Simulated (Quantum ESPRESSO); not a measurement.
# Angle-resolved view of monolayer Al2ZnS4, part 5 of 9

Aim: the bands that angle-resolved photoemission would see on monolayer Al2ZnS4, and the vacuum level.

Quantum ESPRESSO 7.5; DFT, PBEsol, plane waves, ultrasoft GBRV pseudopotentials, scalar-relativistic.

So far. Step 2 (The crystal that the slab is cut from): At this level the gap is 0.39 eV on the k-mesh of the self-consistent run, which can miss the band edges.

## (6) Projected DOS and spectra (continued)

Shapes are the site's partial DOS without matrix elements, which overweights lines from ligand s bands. Emission peaks, by row, the first 40 of 41 rows:

```csv
line,energy (eV),height (%)
S K-beta,-7.605,44.06
S K-beta,-4.505,100
S K-beta,-2.905,95.08
S K-beta,-0.8545,71.26
"S K-beta, E along x",-4.655,98.53
"S K-beta, E along x",-2.905,102.6
"S K-beta, E along y",-4.655,98.53
"S K-beta, E along y",-2.905,102.6
"S K-beta, E along z",-7.655,44.12
"S K-beta, E along z",-4.155,106.5
"S K-beta, E along z",-0.8045,142.9
"S L2,3",-15,89.25
"S L2,3",-13.5,100
"S L2,3",-11.8,69.38
"S L2,3",-7.705,8.609
"S L2,3",-5.455,10.35
"S L2,3",-3.655,6.937
"S L2,3",-0.8545,5.354
Al K-beta,-14.85,69.42
Al K-beta,-6.305,99.84
Al K-beta,-5.455,100
Al K-beta,-0.1045,11.26
"Al K-beta, E along x",-14.9,79.82
"Al K-beta, E along x",-5.505,103.7
"Al K-beta, E along x",-0.1545,10.61
"Al K-beta, E along y",-14.9,79.82
"Al K-beta, E along y",-5.505,103.7
"Al K-beta, E along y",-0.1545,10.61
"Al K-beta, E along z",-13.7,75.54
"Al K-beta, E along z",-6.355,102.7
"Al K-beta, E along z",-5.355,94
"Al K-beta, E along z",-4.455,87.79
"Al K-beta, E along z",-0.1045,8.916
"Al L2,3",-15.25,28.78
"Al L2,3",-13.55,11.05
"Al L2,3",-8.405,69.14
"Al L2,3",-7.705,100
"Al L2,3",-6.305,20.99
"Al L2,3",-5.455,25.1
"Al L2,3",-0.1045,6.334
```

Broadened DOS, unweighted empty DOS against E, zero at the Fermi level; read off at these points:

```csv
E (eV),"broadened DOS, unweighted empty DOS (states/eV/cell)"
-0.93,1.7e-4
-0.83,6.9e-4
-0.73,0.00246
-0.63,0.00770
-0.53,0.0212
-0.43,0.0513
-0.33,0.110
-0.23,0.208
-0.13,0.354
-0.03,0.543
0.07,0.759
0.17,0.984
0.27,1.21
0.37,1.43
0.47,1.66
0.57,1.91
0.67,2.16
0.77,2.36
0.87,2.47
0.97,2.46
1.07,2.36
1.17,2.22
1.27,2.12
1.37,2.12
1.47,2.23
1.57,2.45
1.67,2.72
1.77,2.99
1.87,3.20
1.97,3.31
2.07,3.28
2.17,3.09
2.27,2.79
2.37,2.47
2.47,2.23
2.57,2.17
2.67,2.32
```

Recipe: projected DOS times atomic cross section and asymmetry factor (unpolarised light, 54.7° from the beam), occupied states only, Fermi edge at 300 K, a Lorentzian width of 0.2 eV growing by 0.03 eV per eV of binding energy, and a resolution of 0.6 eV. Each atom is damped by exp[−depth/(λ cos θ)], θ = 45° from the normal, λ from the universal curve. Curves are cut 10 eV under the photon energy, above any shell that the free atom's threshold puts out of reach, or at the lower edge of the window: 11.2 eV at 21.2 eV, 17.9 eV at 40.8 eV, 17.9 eV at 1486.7 eV and 17.9 eV at 8047.8 eV. Matrix elements of the solid and inelastic losses aren't modelled, nor non-dipole terms, which matter above 3 keV.

How the area divides among the shells (%):

```csv
shell,21.2 eV,40.8 eV,1486.7 eV,8047.8 eV
S 3s,0.0,22.5,30.8,67.9
S 3p,88.7,42.3,23.2,11.1
Al 3s,1.0,5.1,3.0,5.1
Al 3p,0.8,6.9,0.7,0.2
Zn 4s,0.0,0.1,1.1,5.3
Zn 3d,9.2,23.1,40.6,9.7
```

Cross sections used, in Mb an electron:

```csv
shell,21.2 eV,40.8 eV,1486.7 eV,8047.8 eV
S 3s,-,0.21,9.8e-4,1.5e-5
S 3p,1.1,0.14,2.5e-4,8.4e-7
Al 3s,0.15,0.15,3.5e-4,4.3e-6
Al 3p,0.070,0.10,4.0e-5,1.0e-7
Zn 4s,0.018,0.047,4.0e-4,1.1e-5
Zn 3d,0.39,0.76,0.0011,1.5e-6
```

The DOS rests on a finite mesh, so a small value at the Fermi level is uncertain. At the Fermi level the DOS is 0.89 states/eV a cell, and on the broadened curves S 3p holds 40 % of the total there.

## (7) Bands by layer

The bands are solved at chosen points on the fixed potential, and their plane-wave coefficients give each state's share by layer.

The input, bands.in:

```
&control
  calculation = 'bands'
  prefix = 'pes'
  outdir = './tmp'
  pseudo_dir = './pp'
  verbosity = 'high'
  tefield = .true.
  dipfield = .true.
/
&system
  ibrav = 0
  nat = 7
  ntyp = 3
  ecutwfc = 40.0
  ecutrho = 200.0
  occupations = 'smearing'
  nbnd = 34
  smearing = 'fd'
  degauss = 0.00147
  edir = 3
  emaxpos = 0.98
  eopreg = 0.04
  eamp = 0.0
/
&electrons
  conv_thr = 4.2e-08
  mixing_beta = 0.3
  electron_maxstep = 120
  mixing_mode = 'local-TF'
  diago_full_acc = .true.
/
ATOMIC_SPECIES
S 32.0600 s_pbesol_v1.4.uspp.F.UPF
Al 26.9815 al_pbesol_v1.uspp.F.UPF
Zn 65.3800 zn_pbesol_v1.uspp.F.UPF
CELL_PARAMETERS angstrom
 3.696130290 0.000000000 0.000000000
 -1.848065140 3.200941230 0.000000000
 0.000000000 0.000000000 23.983768080
ATOMIC_POSITIONS crystal
S 0.000000020 0.000000190 0.684705740
Al 0.333333350 0.666666870 0.646956600
S 0.333333340 0.666666760 0.555295120
Al 0.666666690 0.333333550 0.496991750
S 0.000000030 0.000000210 0.452057970
Zn -0.000000020 -0.000000440 0.343793190
S 0.666666590 0.333332860 0.318992160
K_POINTS crystal
48
 0.33333333 0.33333333 0.00000000 1
 0.31666667 0.31666667 0.00000000 1
 0.30000000 0.30000000 0.00000000 1
 0.28333333 0.28333333 0.00000000 1
 0.26666667 0.26666667 0.00000000 1
 0.25000000 0.25000000 0.00000000 1
 ! [... 40 more points ...]
 0.36666667 0.26666667 0.00000000 1
 0.35000000 0.30000000 0.00000000 1
```

On the command line:

```console
> OMP_NUM_THREADS=1 mpirun -n 4 pw.x -nk 4 -in bands.in > bands.out
```

The program printed:

```text
[banner, memory and clock lines left out]
Program PWSCF v.7.5 starts

          URL

     Presently no symmetry can be used with electric field

     Atomic positions and unit cell read from directory:
     ./tmp/pes.save/

     G-vector sticks info

     bravais-lattice index     =            0
     lattice parameter (alat)  =       6.9847  a.u.
     unit-cell volume          =    1914.8687 (a.u.)^3
     number of atoms/cell      =            7
     number of atomic types    =            3
     number of electrons       =        50.00
     number of Kohn-Sham states=           34
     kinetic-energy cutoff     =      40.0000  Ry
     charge density cutoff     =     200.0000  Ry
     Exchange-correlation= SLA  PW   PSX  PSC
                           (   1   4  10   8   0   0   0)

     celldm(1)=   6.984674  celldm(2)=   0.000000  celldm(3)=   0.000000
     celldm(4)=   0.000000  celldm(5)=   0.000000  celldm(6)=   0.000000

     crystal axes: (cart. coord. in units of alat)
               a(1) = (   1.000000   0.000000   0.000000 )
               a(2) = (  -0.500000   0.866025   0.000000 )
               a(3) = (   0.000000   0.000000   6.488886 )

     reciprocal axes: (cart. coord. in units 2 pi/alat)
               b(1) = (  1.000000  0.577351 -0.000000 )
               b(2) = (  0.000000  1.154701  0.000000 )
               b(3) = (  0.000000 -0.000000  0.154110 )

     PseudoPot. # 1 for S  read from file:
     ./pp/s_pbesol_v1.4.uspp.F.UPF
     Pseudo is Ultrasoft + core correction, Zval =  6.0
     Generated by new atomic code, or converted to UPF format
     Using radial grid of  907 points,  6 beta functions with:
                l(1) =   0
                l(2) =   0
                l(3) =   1
                l(4) =   1
                l(5) =   2
                l(6) =   2
     Q(r) pseudized with  8 coefficients,  rinner =    1.300   1.300   1.300
                                                       1.300   1.300

     PseudoPot. # 2 for Al read from file:
     ./pp/al_pbesol_v1.uspp.F.UPF
     Pseudo is Ultrasoft + core correction, Zval =  3.0
     Generated by new atomic code, or converted to UPF format
     Using radial grid of  893 points,  3 beta functions with:
                l(1) =   0
                l(2) =   1
                l(3) =   2
     Q(r) pseudized with  8 coefficients,  rinner =    0.900   0.900   0.900
                                                       0.900   0.900

     PseudoPot. # 3 for Zn read from file:
     ./pp/zn_pbesol_v1.uspp.F.UPF
     Pseudo is Ultrasoft, Zval = 20.0
     Generated by new atomic code, or converted to UPF format
     Using radial grid of  943 points,  6 beta functions with:
                l(1) =   0
                l(2) =   0
                l(3) =   1
                l(4) =   1
                l(5) =   2
                l(6) =   2
     Q(r) pseudized with  8 coefficients,  rinner =    1.100   1.100   1.100
                                                       1.100   1.100

     atomic species   valence    mass     pseudopotential
     S                 6.00    32.06000     S ( 1.00)
     Al                3.00    26.98150     Al( 1.00)
     Zn               20.00    65.38000     Zn( 1.00)

     No symmetry found

                                    s                        frac. trans.

      isym =  1     identity

 cryst.   s( 1) = (     1          0          0      )
                  (     0          1          0      )
                  (     0          0          1      )

 cart.    s( 1) = (  1.0000000  0.0000000  0.0000000 )
                  (  0.0000000  1.0000000  0.0000000 )
                  (  0.0000000  0.0000000  1.0000000 )

   Cartesian axes

     site n.     atom                  positions (alat units)
         1        S      tau(   1) = (  -0.0000001   0.0000002   4.4429775  )
         2        Al     tau(   2) = (  -0.0000001   0.5773502   4.1980276  )
         3        S      tau(   3) = (  -0.0000000   0.5773501   3.6032467  )
         4        Al     tau(   4) = (   0.4999999   0.2886752   3.2249228  )
         5        S      tau(   5) = (  -0.0000001   0.0000002   2.9333526  )
         6        Zn     tau(   6) = (   0.0000002  -0.0000004   2.2308348  )
         7        S      tau(   7) = (   0.5000002   0.2886746   2.0699038  )

   Crystallographic axes

     site n.     atom                  positions (cryst. coord.)
         1        S      tau(   1) = (  0.0000000  0.0000002  0.6847057  )
         2        Al     tau(   2) = (  0.3333334  0.6666669  0.6469566  )
         3        S      tau(   3) = (  0.3333333  0.6666668  0.5552951  )
         4        Al     tau(   4) = (  0.6666667  0.3333335  0.4969918  )
         5        S      tau(   5) = (  0.0000000  0.0000002  0.4520580  )
         6        Zn     tau(   6) = ( -0.0000000 -0.0000004  0.3437932  )
         7        S      tau(   7) = (  0.6666666  0.3333329  0.3189922  )

     number of k points=    48  Fermi-Dirac smearing, width (Ry)=  0.0015
                       cart. coord. in units 2pi/alat
        k(    1) = (   0.3333333   0.5773505   0.0000000), wk =   0.0416667
        k(    2) = (   0.3166667   0.5484830   0.0000000), wk =   0.0416667
        k(    3) = (   0.3000000   0.5196155   0.0000000), wk =   0.0416667
        k(    4) = (   0.2833333   0.4907480   0.0000000), wk =   0.0416667
        k(    5) = (   0.2666667   0.4618804   0.0000000), wk =   0.0416667
        k(    6) = (   0.2500000   0.4330129   0.0000000), wk =   0.0416667
        k(    7) = (   0.2333333   0.4041454   0.0000000), wk =   0.0416667
        k(    8) = (   0.2166667   0.3752779   0.0000000), wk =   0.0416667
        k(    9) = (   0.2000000   0.3464103   0.0000000), wk =   0.0416667
        k(   10) = (   0.1833333   0.3175428   0.0000000), wk =   0.0416667
        k(   11) = (   0.1666667   0.2886753   0.0000000), wk =   0.0416667
        k(   12) = (   0.1500000   0.2598077   0.0000000), wk =   0.0416667
        k(   13) = (   0.1333333   0.2309402   0.0000000), wk =   0.0416667
        k(   14) = (   0.1166667   0.2020727   0.0000000), wk =   0.0416667
        k(   15) = (   0.1000000   0.1732052   0.0000000), wk =   0.0416667
        k(   16) = (   0.0833333   0.1443376   0.0000000), wk =   0.0416667
[...]
cryst. coord.
[...]
k(   41) = (   0.4666667   0.0666667   0.0000000), wk =   0.0416667
        k(   42) = (   0.4500000   0.1000000   0.0000000), wk =   0.0416667
        k(   43) = (   0.4333333   0.1333333   0.0000000), wk =   0.0416667
        k(   44) = (   0.4166667   0.1666667   0.0000000), wk =   0.0416667
        k(   45) = (   0.4000000   0.2000000   0.0000000), wk =   0.0416667
        k(   46) = (   0.3833333   0.2333333   0.0000000), wk =   0.0416667
        k(   47) = (   0.3666667   0.2666667   0.0000000), wk =   0.0416667
        k(   48) = (   0.3500000   0.3000000   0.0000000), wk =   0.0416667

     Dense  grid:    91585 G-vectors     FFT dimensions: (  32,  32, 216)

     Smooth grid:    65409 G-vectors     FFT dimensions: (  30,  30, 192)

     Dynamical RAM for                 wfc:       4.24 MB

     Dynamical RAM for     wfc (w. buffer):       4.24 MB

     Dynamical RAM for           str. fact:       4.19 MB

     Dynamical RAM for           local pot:       0.00 MB

     Dynamical RAM for          nlocal pot:      13.48 MB

     Dynamical RAM for                qrad:       3.41 MB

     Dynamical RAM for          rho,v,vnew:       9.25 MB

     Dynamical RAM for           G-vectors:       5.74 MB

     Dynamical RAM for          h,s,v(r/c):       0.21 MB

     Dynamical RAM for          <psi|beta>:       0.06 MB

     Dynamical RAM for                 psi:       8.49 MB

     Dynamical RAM for                hpsi:       8.49 MB

     Dynamical RAM for                spsi:       8.49 MB

     Dynamical RAM for      wfcinit/wfcrot:       8.51 MB

     Dynamical RAM for           addusdens:      67.43 MB

     The potential is recalculated from file :
     ./tmp/pes.save/charge-density

     negative rho (up, down):  4.048E-04 0.000E+00

     Adding external electric field

     Computed dipole along edir(3) :
        Elec. dipole         -0.7838 Ry au,         -1.9921 Debye
        Ion. dipole          -0.7811 Ry au,         -1.9852 Debye
        Dipole                0.4142 Ry au,          1.0527 Debye
        Dipole field          0.0027 Ry au,

        Potential amp.       -0.2365 Ry
        Total length         43.5098 bohr

     Starting wfcs are   37 randomized atomic wfcs

     Band Structure Calculation
     Davidson diagonalization with overlap

     Computing kpt #:     1  of    12 on this pool

     Computing kpt #:     2  of    12 on this pool

     Computing kpt #:     3  of    12 on this pool

     Computing kpt #:     4  of    12 on this pool

     Computing kpt #:     5  of    12 on this pool

     Computing kpt #:     6  of    12 on this pool

     Computing kpt #:     7  of    12 on this pool

     Computing kpt #:     8  of    12 on this pool

     Computing kpt #:     9  of    12 on this pool

     Computing kpt #:    10  of    12 on this pool

     Computing kpt #:    11  of    12 on this pool

     Computing kpt #:    12  of    12 on this pool

     ethr =  8.40E-11,  avg # of iterations = 72.4

     End of band structure calculation

          k = 0.3333 0.5774 0.0000 (  8199 PWs)   bands (ev):

  -123.7680 -78.1163 -78.0821 -78.0820 -13.9255 -13.2276 -12.4919 -10.7034
    -7.4984  -6.8100  -6.1896  -5.5990  -5.3982  -5.3486  -5.1794  -5.1095
    -5.0399  -4.5978  -3.9979  -3.9146  -3.3643  -3.1696  -2.1524  -1.6083
     0.2384   1.7870   3.1158   4.1399   4.2742   5.0031   5.5724   5.8493
     5.9813   6.7079

          k = 0.3167 0.5485 0.0000 (  8199 PWs)   bands (ev):

  -123.7680 -78.1163 -78.0821 -78.0820 -13.9323 -13.2343 -12.4934 -10.7076
    -7.5054  -6.8045  -6.1579  -5.5956  -5.3962  -5.3496  -5.1861  -5.1226
    -5.0213  -4.6038  -4.0085  -3.8890  -3.3708  -3.1446  -2.1231  -1.6129
     0.2375   1.7933   3.1080   4.0894   4.2649   4.9366   5.5866   5.8323
     5.9918   6.6343

          k = 0.3000 0.5196 0.0000 (  8213 PWs)   bands (ev):

  -123.7680 -78.1163 -78.0821 -78.0820 -13.9539 -13.2559 -12.4977 -10.7209
    -7.5162  -6.7821  -6.0709  -5.5948  -5.3891  -5.3516  -5.1986  -5.1477
    -4.9850  -4.6232  -3.9988  -3.8544  -3.3685  -3.0802  -2.0428  -1.6261
     0.2340   1.8157   3.0867   3.9776   4.2277   4.8273   5.5342   5.7869
     6.0330   6.5318

          k = 0.2833 0.4907 0.0000 (  8215 PWs)   bands (ev):

  -123.7680 -78.1163 -78.0821 -78.0820 -13.9918 -13.2941 -12.5043 -10.7445
    -7.5159  -6.7360  -5.9427  -5.6013  -5.3837  -5.3521  -5.2131  -5.1661
    -4.9529  -4.6455  -3.9627  -3.8274  -3.3249  -2.9939  -1.9270  -1.6421
     0.2264   1.8567   3.0568   3.8337   4.1621   4.7379   5.4146   5.7193
     6.1099   6.4657

          k = 0.2667 0.4619 0.0000 (  8211 PWs)   bands (ev):

[...]
6.1827   6.3867

          k = 0.2500 0.4330 0.0000 (  8207 PWs)   bands (ev):

[...]
6.0885   6.2085

          k = 0.2333 0.4041 0.0000 (  8215 PWs)   bands (ev):

[...]
5.7987   6.1798

          k = 0.2167 0.3753 0.0000 (  8211 PWs)   bands (ev):

[...]
5.5306   6.0963

          k = 0.2000 0.3464 0.0000 (  8211 PWs)   bands (ev):

[...]
5.4400   5.9824

          k = 0.1833 0.3175 0.0000 (  8213 PWs)   bands (ev):

[...]
5.3876   5.8622

          k = 0.1667 0.2887 0.0000 (  8189 PWs)   bands (ev):

[...]
5.3388   5.7197

          k = 0.1500 0.2598 0.0000 (  8183 PWs)   bands (ev):

[...]
5.3276   5.5514

          k = 0.1333 0.2309 0.0000 (  8163 PWs)   bands (ev):

[...]
5.3824   5.4008

          k = 0.1167 0.2021 0.0000 (  8131 PWs)   bands (ev):

[...]
k = 0.1000 0.1732 0.0000 (  8125 PWs)   bands (ev):

[...]
k = 0.0833 0.1443 0.0000 (  8111 PWs)   bands (ev):

[...]
k = 0.4667 0.3464 0.0000 (  8205 PWs)   bands (ev):

[...]
5.9808   6.6060

          k = 0.4500 0.3753 0.0000 (  8213 PWs)   bands (ev):

[...]
5.9836   6.6503

          k = 0.4333 0.4041 0.0000 (  8207 PWs)   bands (ev):

[...]
5.9768   6.4547

          k = 0.4167 0.4330 0.0000 (  8203 PWs)   bands (ev):

[...]
6.0669   6.3675

          k = 0.4000 0.4619 0.0000 (  8195 PWs)   bands (ev):

[...]
6.0426   6.3923

          k = 0.3833 0.4907 0.0000 (  8189 PWs)   bands (ev):

[...]
5.9606   6.3422

          k = 0.3667 0.5196 0.0000 (  8219 PWs)   bands (ev):

  -123.7680 -78.1163 -78.0821 -78.0820 -13.9468 -13.2480 -12.4990 -10.7167
    -7.5421  -6.8079  -6.0559  -5.5711  -5.3869  -5.3482  -5.2301  -5.1016
    -5.0029  -4.6158  -4.0718  -3.7920  -3.3997  -3.0821  -2.0311  -1.6187
     0.2352   1.7932   3.0771   3.8400   4.1572   4.8194   5.7561   5.8090
     6.0088   6.3855

          k = 0.3500 0.5485 0.0000 (  8189 PWs)   bands (ev):

  -123.7680 -78.1163 -78.0821 -78.0820 -13.9313 -13.2333 -12.4936 -10.7071
    -7.5090  -6.8078  -6.1558  -5.5917  -5.3963  -5.3493  -5.1930  -5.1117
    -5.0263  -4.6025  -4.0229  -3.8765  -3.3742  -3.1453  -2.1212  -1.6121
     0.2376   1.7905   3.1070   4.0715   4.2532   4.9235   5.6419   5.8246
     5.9940   6.5870

     XML data file, pseudopotentials, collected wavefunctions

                                        0.00s GPU  (     975 calls)
```

Run time: 70 s. Hardware: 4 MPI ranks of Arm Neoverse V2, shared host.

A(k,E), total over k along the path and E. Zero: Fermi level.

Values in eV⁻¹, 12 rows by 16 columns, each cell a mean:
```
1.91 1.79 1.28 1.63 2.48 2.55 2.74 2.57 2.92 2.45 1.66 1.77 1.87 1.76 1.45 1.86
1.09 1.54 2.19 2.16 1.87 2.64 2.69 2.74 1.93 1.17 0.96 0.62 0.56 0.66 1.45 1.14
0.69 0.91 1.16 1.48 1.71 1.20 1.54 1.30 1.30 1.22 0.85 0.90 0.98 1.22 1.03 0.68
0.61 0.45 0.30 0.28 0.44 1.44 2.22 1.90 1.01 0.96 1.38 1.47 1.36 1.37 0.78 0.62
0.89 0.89 0.88 1.01 1.39 1.57 1.01 1.31 1.51 1.42 1.35 1.40 1.53 1.10 0.91 0.89
0.31 0.35 0.79 1.19 1.43 1.01 1.01 0.98 1.28 1.05 0.90 1.09 1.12 0.98 0.40 0.31
1.31 1.64 1.42 1.24 1.13 1.52 1.91 1.66 1.20 1.54 1.54 1.19 1.10 1.14 1.60 1.31
1.21 1.32 1.99 2.42 2.18 2.63 2.80 2.86 2.59 1.93 1.43 1.26 1.26 1.34 1.21 1.20
2.64 2.39 1.72 1.41 2.10 2.01 2.06 1.97 1.98 1.89 2.28 2.59 2.37 2.13 2.28 2.63
2.73 2.56 2.58 3.01 2.94 2.63 2.06 2.33 2.80 2.94 2.99 3.18 3.63 3.53 2.95 2.75
4.72 5.09 5.24 4.92 4.26 3.65 3.56 3.59 3.92 4.56 4.37 4.27 4.11 4.50 5.00 4.73
1.76 1.50 1.31 1.25 1.19 1.12 1.06 1.09 1.16 1.24 1.33 1.14 0.89 0.91 1.20 1.73
```
Columns: k along the path (Å⁻¹) from 0 to 2.68; rows upwards: E (eV) from -7.7 to 3.73.

A(k,E), top over k along the path and E. Zero: Fermi level.

Ten even steps from '0' (0.03 eV⁻¹) to '9' (2.27 eV⁻¹), each cell a mean:
```
444332354422222478632222222234
234432235775557864222111223342
223466532359996433210000001332
223346654442223431123211123422
011223465211111121101122223110
222211002420001444211100122222
000000000133233111343222232000
000000000002320000012344310000
000000000000000000000000000000
000000000000000000000000000000
000000000000000000000000000000
000000000000000000000000000000
000000000000000000000000000000
000001111111111110000000000000
111111000111221111221111000111
321111112236764211112233333323
233333345687678666422222222222
011123555753335754567776642110
111256456311111264222233464211
224653342100000024211111125422
443112210000000001210000001244
111101222111111112210000000011
```
Columns: k along the path (Å⁻¹) from 0 to 2.68; rows upwards: E (eV) from -7.7 to 3.73.

(Part 5 of 9 ends here.)

[Logs are printed without paths, hosts, clocks, repeated set-up lines and the standing remarks that a program may print on its own settings, such as how far it seeks lower states.]

[Hosts, paths, dates, database ids (printed as entryN), source tags and the programs' standing remarks are cut or masked in the printed files.]

[Maps of the electrostatic potential energy from the unnamed code leave out the sawtooth potential of an applied field or a dipole correction, so their vacuum need not be flat; work functions include it.]
